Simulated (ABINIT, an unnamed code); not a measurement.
# Ag (Silver): electron-phonon coupling, part 3 of 6

Aim: phonons of metallic Ag (Silver) and how strongly they couple to the electrons.

ABINIT 10.8.3; DFT PBE, scalar-relativistic, plane waves, PseudoDojo norm-conserving pseudopotentials.

So far. Step 3 (Relaxing the cell and atoms): The volume changes by +4.6 % in this run and stands +4.6 % from the first cell. Step 4 (Self-consistent run for the response): The cell stands at -1.8 GPa: the relaxation ran with a smoothed and higher cutoff, and the difference is a stress of the finite basis. The relaxed cell has a = 4.148 Å (conventional setting).

**7. Interpolated phonon bands**

anaddb transforms the dynamical matrices to force constants and back along the path; points of the mesh come back as solved, but for the sum rule and, in polar crystals, the LO-TO term at Γ; the rest is interpolation.

Contents of anaddb.abi:

```
ddb_filepath "all_DDB"
output_file "anaddb.abo"
outdata_prefix "anaddb"
ifcflag 1
ngqpt 4 4 4
nqshft 1
q1shft 0.0 0.0 0.0
asr 1
chneut 0
dipdip 0
dipquad 0
quadquad 0
enunit 0
eivec 0
nph1l 62
qph1l 
    0.0 0.0 0.0 1.0
    0.05 0.0 0.05 1.0
    0.1 0.0 0.1 1.0
    0.15 0.0 0.15 1.0
    0.2 0.0 0.2 1.0
    0.25 0.0 0.25 1.0
    0.3 0.0 0.3 1.0
    0.35 0.0 0.35 1.0
    0.4 0.0 0.4 1.0
    0.45 0.0 0.45 1.0
    0.5 0.0 0.5 1.0
    0.5125 0.025 0.5125 1.0
    0.525 0.05 0.525 1.0
    0.5375 0.075 0.5375 1.0
    0.55 0.1 0.55 1.0
    0.5625 0.125 0.5625 1.0
    0.575 0.15 0.575 1.0
    0.5875 0.175 0.5875 1.0
    0.6 0.2 0.6 1.0
    0.6125 0.225 0.6125 1.0
    0.625 0.25 0.625 1.0
    0.375 0.375 0.75 1.0
    0.3375 0.3375 0.675 1.0
    0.3 0.3 0.6 1.0
    0.2625 0.2625 0.525 1.0
    0.225 0.225 0.45 1.0
    0.1875 0.1875 0.375 1.0
    0.15 0.15 0.3 1.0
    0.1125 0.1125 0.225 1.0
    0.075 0.075 0.15 1.0
    0.0375 0.0375 0.075 1.0
    0.0 0.0 0.0 1.0
    0.05 0.05 0.05 1.0
    0.1 0.1 0.1 1.0
    0.15 0.15 0.15 1.0
    0.2 0.2 0.2 1.0
    0.25 0.25 0.25 1.0
    0.3 0.3 0.3 1.0
    0.35 0.35 0.35 1.0
    0.4 0.4 0.4 1.0
    0.45 0.45 0.45 1.0
    0.5 0.5 0.5 1.0
    0.5 0.475 0.525 1.0
    0.5 0.45 0.55 1.0
    0.5 0.425 0.575 1.0
    0.5 0.4 0.6 1.0
    0.5 0.375 0.625 1.0
    0.5 0.35 0.65 1.0
    0.5 0.325 0.675 1.0
    0.5 0.3 0.7 1.0
    0.5 0.275 0.725 1.0
    0.5 0.25 0.75 1.0
    0.5 0.225 0.725 1.0
    0.5 0.2 0.7 1.0
    0.5 0.175 0.675 1.0
    0.5 0.15 0.65 1.0
    0.5 0.125 0.625 1.0
    0.5 0.1 0.6 1.0
    0.5 0.075 0.575 1.0
    0.5 0.05 0.55 1.0
    0.5 0.025 0.525 1.0
    0.5 0.0 0.5 1.0
```

Contents of mrgddb.in:

```
all_DDB
merged
8
dfpt_gammao_DDB
dfpt_qo_DS1_DDB
dfpt_qo_DS2_DDB
dfpt_qo_DS3_DDB
dfpt_qo_DS4_DDB
dfpt_qo_DS5_DDB
dfpt_qo_DS6_DDB
dfpt_qo_DS7_DDB
```

Started as:

```bash
$ mrgddb < mrgddb.in > mrgddb.log
$ OMP_NUM_THREADS=1 anaddb anaddb.abi > anaddb.log
```

Numbers of over 12 decimals in the logs are rounded to 6 here.

anaddb.abo, the main output file:

```text
[banners, grids, parts of the stress and lines that vanish by symmetry left out]
-outvars_anaddb: echo values of input variables ----------------------

 Flags :
[...]
Phonon wavevector (reduced coordinates) :  0.00000  0.00000  0.00000
 Phonon energies in Hartree :
[...]
Phonon frequencies in cm-1    :
-  0.000000E+00  0.000000E+00  0.000000E+00
[...]
Phonon wavevector (reduced coordinates) :  0.05000  0.00000  0.05000
 Phonon energies in Hartree :
[...]
Phonon frequencies in cm-1    :
-  1.580267E+01  1.580267E+01  2.617941E+01
[...]
Phonon wavevector (reduced coordinates) :  0.10000  0.00000  0.10000
 Phonon energies in Hartree :
[...]
Phonon frequencies in cm-1    :
-  3.145591E+01  3.145591E+01  5.165938E+01
[...]
Phonon wavevector (reduced coordinates) :  0.15000  0.00000  0.15000
 Phonon energies in Hartree :
[...]
Phonon frequencies in cm-1    :
-  4.666352E+01  4.666352E+01  7.566199E+01
[...]
Phonon wavevector (reduced coordinates) :  0.20000  0.00000  0.20000
 Phonon energies in Hartree :
[...]
Phonon frequencies in cm-1    :
-  6.095818E+01  6.095818E+01  9.735002E+01
  Phonon wavevector (reduced coordinates) :  0.25000  0.00000  0.25000
 Phonon energies in Hartree :
[...]
Phonon frequencies in cm-1    :
-  7.380709E+01  7.380709E+01  1.159595E+02
  Phonon wavevector (reduced coordinates) :  0.30000  0.00000  0.30000
 Phonon energies in Hartree :
[...]
Phonon frequencies in cm-1    :
-  8.475164E+01  8.475164E+01  1.309711E+02
  Phonon wavevector (reduced coordinates) :  0.35000  0.00000  0.35000
 Phonon energies in Hartree :
[...]
Phonon frequencies in cm-1    :
-  9.348160E+01  9.348160E+01  1.422167E+02
  Phonon wavevector (reduced coordinates) :  0.40000  0.00000  0.40000
 Phonon energies in Hartree :
[...]
Phonon frequencies in cm-1    :
-  9.981934E+01  9.981934E+01  1.498542E+02
  Phonon wavevector (reduced coordinates) :  0.45000  0.00000  0.45000
 Phonon energies in Hartree :
[...]
Phonon frequencies in cm-1    :
-  1.036634E+02  1.036634E+02  1.542218E+02
  Phonon wavevector (reduced coordinates) :  0.50000  0.00000  0.50000
 Phonon energies in Hartree :
[...]
Phonon frequencies in cm-1    :
-  1.049522E+02  1.049522E+02  1.556354E+02
  Phonon wavevector (reduced coordinates) :  0.51250  0.02500  0.51250
 Phonon energies in Hartree :
[...]
Phonon frequencies in cm-1    :
-  1.048339E+02  1.051339E+02  1.554759E+02
  Phonon wavevector (reduced coordinates) :  0.52500  0.05000  0.52500
 Phonon energies in Hartree :
[...]
Phonon frequencies in cm-1    :
-  1.044805E+02  1.056773E+02  1.549988E+02
  Phonon wavevector (reduced coordinates) :  0.53750  0.07500  0.53750
 Phonon energies in Hartree :
[...]
Phonon frequencies in cm-1    :
-  1.038970E+02  1.065768E+02  1.542078E+02
[...]
Phonon wavevector (reduced coordinates) :  0.50000  0.17500  0.67500
 Phonon energies in Hartree :
[...]
Phonon frequencies in cm-1    :
-  1.010778E+02  1.175117E+02  1.413163E+02
  Phonon wavevector (reduced coordinates) :  0.50000  0.15000  0.65000
 Phonon energies in Hartree :
[...]
Phonon frequencies in cm-1    :
-  1.017488E+02  1.142095E+02  1.448562E+02
  Phonon wavevector (reduced coordinates) :  0.50000  0.12500  0.62500
 Phonon energies in Hartree :
[...]
Phonon frequencies in cm-1    :
-  1.024972E+02  1.113661E+02  1.479985E+02
  Phonon wavevector (reduced coordinates) :  0.50000  0.10000  0.60000
 Phonon energies in Hartree :
[...]
Phonon frequencies in cm-1    :
-  1.032506E+02  1.090317E+02  1.506688E+02
  Phonon wavevector (reduced coordinates) :  0.50000  0.07500  0.57500
 Phonon energies in Hartree :
[...]
Phonon frequencies in cm-1    :
-  1.039343E+02  1.072286E+02  1.528072E+02
  Phonon wavevector (reduced coordinates) :  0.50000  0.05000  0.55000
 Phonon energies in Hartree :
[...]
Phonon frequencies in cm-1    :
-  1.044796E+02  1.059561E+02  1.543675E+02
  Phonon wavevector (reduced coordinates) :  0.50000  0.02500  0.52500
 Phonon energies in Hartree :
[...]
Phonon frequencies in cm-1    :
-  1.048309E+02  1.052018E+02  1.553168E+02
  Phonon wavevector (reduced coordinates) :  0.50000  0.00000  0.50000
 Phonon energies in Hartree :
[...]
Phonon frequencies in cm-1    :
-  1.049522E+02  1.049522E+02  1.556354E+02
-
```

Numbers from this step:

```
lowest frequency on the path : 0 cm⁻¹
```

Anaddb. The phonon branches at the labelled points (cm⁻¹):

```
    point  branch 1  branch 2  branch 3
        Γ         0         0         0
  halfway        74        74       116
        X       105       105       156
  halfway       102       109       152
        U        94       121       141
jump to K        94       121       141
  halfway        53        80       124
        Γ         0         0         0
  halfway        49        49       115
        L        71        71       158
  halfway        83       104       147
        W       100       129       129
  halfway       102       111       148
        X       105       105       156
```

The phonon branches as a text plot (rows in cm⁻¹):

```
    155 |           ****                        *****          **
    148 |         **    *                      *     **       *
    142 |        *       **                   *        *    **
    135 |                   ****                        *  *
    129 |       *          *                 *           **
    122 |                 * *   *                       *  *
    115 |      *        **                  *          *    **
    109 |             **     **  *                            **
    102 |         *******                             *  ********
     96 |    **  *       **    *           *         *
     89 |                  *      **                   **
     82 |       *           *   *                   * *
     76 |   *  *                          *       ****
     69 |                    **                ****
     63 |    **                * *  *         *
     56 |                       *            *
     49 |  **                     **     *  *
     43 |                        *         *
     36 |                           *
     30 |  *                      ** *    *
     23 | *                         *   **
     16 | *                          *
     10 |                            *  *
      3 |*                            **
         Γ           X  U|K            Γ         L        W     X
```

All branches are real along the path.

**8. Density of states**

Sums over the zone need many more wavevectors than were solved, so the interpolation is sampled on a dense mesh.

Contents of anaddb.abi:

```
ddb_filepath "all_DDB"
output_file "anaddb.abo"
outdata_prefix "anaddb"
ifcflag 1
ngqpt 4 4 4
nqshft 1
q1shft 0.0 0.0 0.0
asr 1
chneut 0
dipdip 0
dipquad 0
quadquad 0
prtdos 2
ng2qpt 19 19 19
dosdeltae 4.5563e-06
ntemper 11
temperinc 100.0
tempermin 0.0
```

Started as:

```bash
$ OMP_NUM_THREADS=1 anaddb anaddb.abi > anaddb.log
```

anaddb.abo, the main output file:

```text
[banners, grids, parts of the stress and lines that vanish by symmetry left out]
-outvars_anaddb: echo values of input variables ----------------------

 Flags :
     ifcflag         1
 Miscellaneous information :
         asr         1
      chneut         0
 Interatomic Force Constants Inputs :
      dipdip         0
     dipquad         0
    quadquad         0
      ifcana         0
      ifcout         0
 Description of grid 1 :
        brav         1
       ngqpt         4         4         4
      nqshft         1
      q1shft
                     0.00000000E+00  0.00000000E+00  0.00000000E+00
 Phonon DOS information :
   dosdeltae  4.55630000E-06
    dossmear  4.55633525E-06
 Description of grid 2 (Fourier interp. or BZ sampling):
      ng2qpt        19        19        19
      ngrids         4
      q2shft         0.00000000E+00  0.00000000E+00  0.00000000E+00

================================================================================

 read the DDB information and perform some checks

  ==== Info on the Cryst% object ====
 Real(R)+Recip(G) space primitive vectors, cartesian coordinates (Bohr,Bohr^-1):
 R(1)=  0.0000000  3.9191179  3.9191179  G(1)= -0.1275797  0.1275797  0.1275797
 R(2)=  3.9191179  0.0000000  3.9191179  G(2)=  0.1275797 -0.1275797  0.1275797
 R(3)=  3.9191179  3.9191179  0.0000000  G(3)=  0.1275797  0.1275797 -0.1275797
 Unit cell volume ucvol=  1.2039127E+02 bohr^3
 Angles (23,13,12)=  6.00000000E+01  6.00000000E+01  6.00000000E+01 degrees
 Time-reversal symmetry is present
 Reduced atomic positions [iatom, xred, symbol]:
    1)    0.0000000  0.0000000  0.0000000  Ag

 DDB file with 8 blocks has been read.

================================================================================

 Calculation of the interatomic forces

       Homogeneous q point set in the B.Z.
 Grid q points  :       64
  1)   0.00000000E+00  0.00000000E+00  0.00000000E+00
  2)   2.50000000E-01  0.00000000E+00  0.00000000E+00
  3)   5.00000000E-01  0.00000000E+00  0.00000000E+00
  4)  -2.50000000E-01  0.00000000E+00  0.00000000E+00
  5)   0.00000000E+00  2.50000000E-01  0.00000000E+00
  6)   2.50000000E-01  2.50000000E-01  0.00000000E+00
  7)   5.00000000E-01  2.50000000E-01  0.00000000E+00
  8)  -2.50000000E-01  2.50000000E-01  0.00000000E+00
  9)   0.00000000E+00  5.00000000E-01  0.00000000E+00
 10)   2.50000000E-01  5.00000000E-01  0.00000000E+00
 11)   5.00000000E-01  5.00000000E-01  0.00000000E+00
 12)  -2.50000000E-01  5.00000000E-01  0.00000000E+00
 13)   0.00000000E+00 -2.50000000E-01  0.00000000E+00
 14)   2.50000000E-01 -2.50000000E-01  0.00000000E+00
[...]
58)   2.50000000E-01  5.00000000E-01 -2.50000000E-01
 59)   5.00000000E-01  5.00000000E-01 -2.50000000E-01
 60)  -2.50000000E-01  5.00000000E-01 -2.50000000E-01
 61)   0.00000000E+00 -2.50000000E-01 -2.50000000E-01
 62)   2.50000000E-01 -2.50000000E-01 -2.50000000E-01
 63)   5.00000000E-01 -2.50000000E-01 -2.50000000E-01
 64)  -2.50000000E-01 -2.50000000E-01 -2.50000000E-01

 The interatomic forces have been obtained

================================================================================

 Calculation of phonon density of states

 Average speed of sound partial sums:     0.9986942635E-03 (at units)
-                                   =           2.1848 [km/s]

 Debye frequency from partial sums:     0.7883478504E-03 (Ha)
-                                 =     0.5187079675E+01 (THz)
-Debye temperature from partial sums:     0.2489405620E+03 (K)

 Average speed of sound:     0.9644921528E-03 (at units)
-                      =           2.1100 [km/s]

 Debye frequency from DOS:     0.7613494372E-03 (Ha)
-                        =     0.5009438650E+01 (THz)
-Debye temperature from DOS:     0.2404151374E+03 (K)

-
```

Numbers from this step:

| Quantity | Value |
| --- | --- |
| share of modes beyond 3i cm⁻¹ on the dense interpolated mesh | 0 |
| zero-point energy per atom | 18.98 meV |
| heat capacity at 300 K | 24.41 J/(mol atoms K) |
| vibrational entropy at 300 K | 44.41 J/(mol atoms K) |

Tetrahedra. Table of phonon density of states by wavenumber; read off at these points:

```
wavenumber (cm⁻¹)  phonon density of states (1/cm⁻¹/cell)
              0.0                                       0
              5.0                                  3.0e-5
             10.0                                  1.3e-4
             15.0                                  6.3e-4
             20.0                                 0.00105
             25.0                                 0.00201
             30.0                                 0.00266
             35.0                                 0.00394
             40.0                                 0.00508
             45.0                                 0.00677
             50.0                                 0.00867
             55.0                                  0.0111
             60.0                                  0.0148
             65.0                                  0.0192
             70.0                                  0.0282
             75.0                                  0.0350
             80.0                                  0.0366
             85.0                                  0.0379
             90.0                                  0.0391
             95.0                                  0.0399
             98.0                                  0.0407
            100.0                                  0.0365
            105.0                                  0.0244
            110.0                                  0.0237
            115.0                                  0.0219
            120.0                                  0.0191
            125.0                                  0.0137
            130.0                                 0.00838
            135.0                                  0.0268
            140.0                                  0.0483
            145.0                                  0.0560
            150.0                                  0.0239
            155.0                                 0.00808
            160.0                                       0
```

Harmonic thermodynamic functions per atom, summed over the density of states scaled to three modes an atom; melting is ignored. Thermodynamic functions:

```
T (K)  F_vib (meV/atom)  S (J/mol-atom/K)  C_V (J/mol-atom/K)
    0             18.98                 0                   0
   50             17.86             7.032               13.01
  100             10.99             19.01               20.71
  200            -17.56             34.62               23.76
  300            -58.83             44.41               24.41
  400            -108.7             51.46               24.64
  500              -165             56.98               24.75
  600            -226.4             61.49               24.81
  700            -292.2             65.32               24.84
  800            -361.7             68.64               24.87
  900            -434.4             71.57               24.88
 1000            -509.9             74.19               24.89
```

At 300 K the heat capacity has reached 98 % of the Dulong-Petit value.

**9. Levels on a dense mesh**

The coupling is a sum over pairs of states at the Fermi level and needs a much denser mesh than the density does.

Contents of nscf.abi:

```
# bands on a dense mesh
iscf -2
getden_filepath "gso_DEN"
tolwfr 1.0d-16
nbdbuf 2
prtwf 1

# basis, mesh and filling
ecut 37.0
ngkpt 32 32 32
nshiftk 1
shiftk 0.0 0.0 0.0
istwfk *1
occopt 7
tsmear 0.01
nband 16
nstep 100
diemac 1000000.0
prtebands 0
prtgsr 0

# cell and atoms
acell 3*1.0 Angstrom
rprim 
    0.0 2.07390789 2.07390789
    2.07390789 0.0 2.07390789
    2.07390789 2.07390789 0.0
ntypat 1
znucl 47
natom 1
typat 1
xred 
    0.0 0.0 0.0
pp_dirpath "./pseudo"
pseudos "Ag.upf"
```

Started as:

```bash
$ OMP_NUM_THREADS=1 mpirun -n 16 abinit nscf.abi > nscf.log
```

nscf.abo, the main output file:

```text
[banners, grids, parts of the stress and lines that vanish by symmetry left out]
- input  file    -> nscf.abi
- output file    -> nscf.abo
- root for input  files -> nscfi
[...]
Symmetries : space group Fm -3 m (#225); Bravais cF (face-center cubic)
[...]
mpw =        1316          nfft =       32768          nkpt =         897
[...]
== DATASET  1 ==================================================================
[...]
cutoff_energies: {ecut:  37.0, pawecutdg:  -1.0, }
[...]
-outvars: echo values of variables after computation
            acell      1.8897261259E+00  1.8897261259E+00  1.8897261259E+00 Bohr
================================================================================
```

(Part 3 of 6 ends here.)

[Host names and launcher messages were left out of these logs when they were recorded.]

[Logs are printed without paths, hosts, clocks, repeated set-up lines and the standing remarks that a program may print on its own settings, such as how far it seeks lower states.]

[Hosts, paths, dates, database ids (printed as entryN), source tags and the programs' standing remarks are cut or masked in the printed files.]
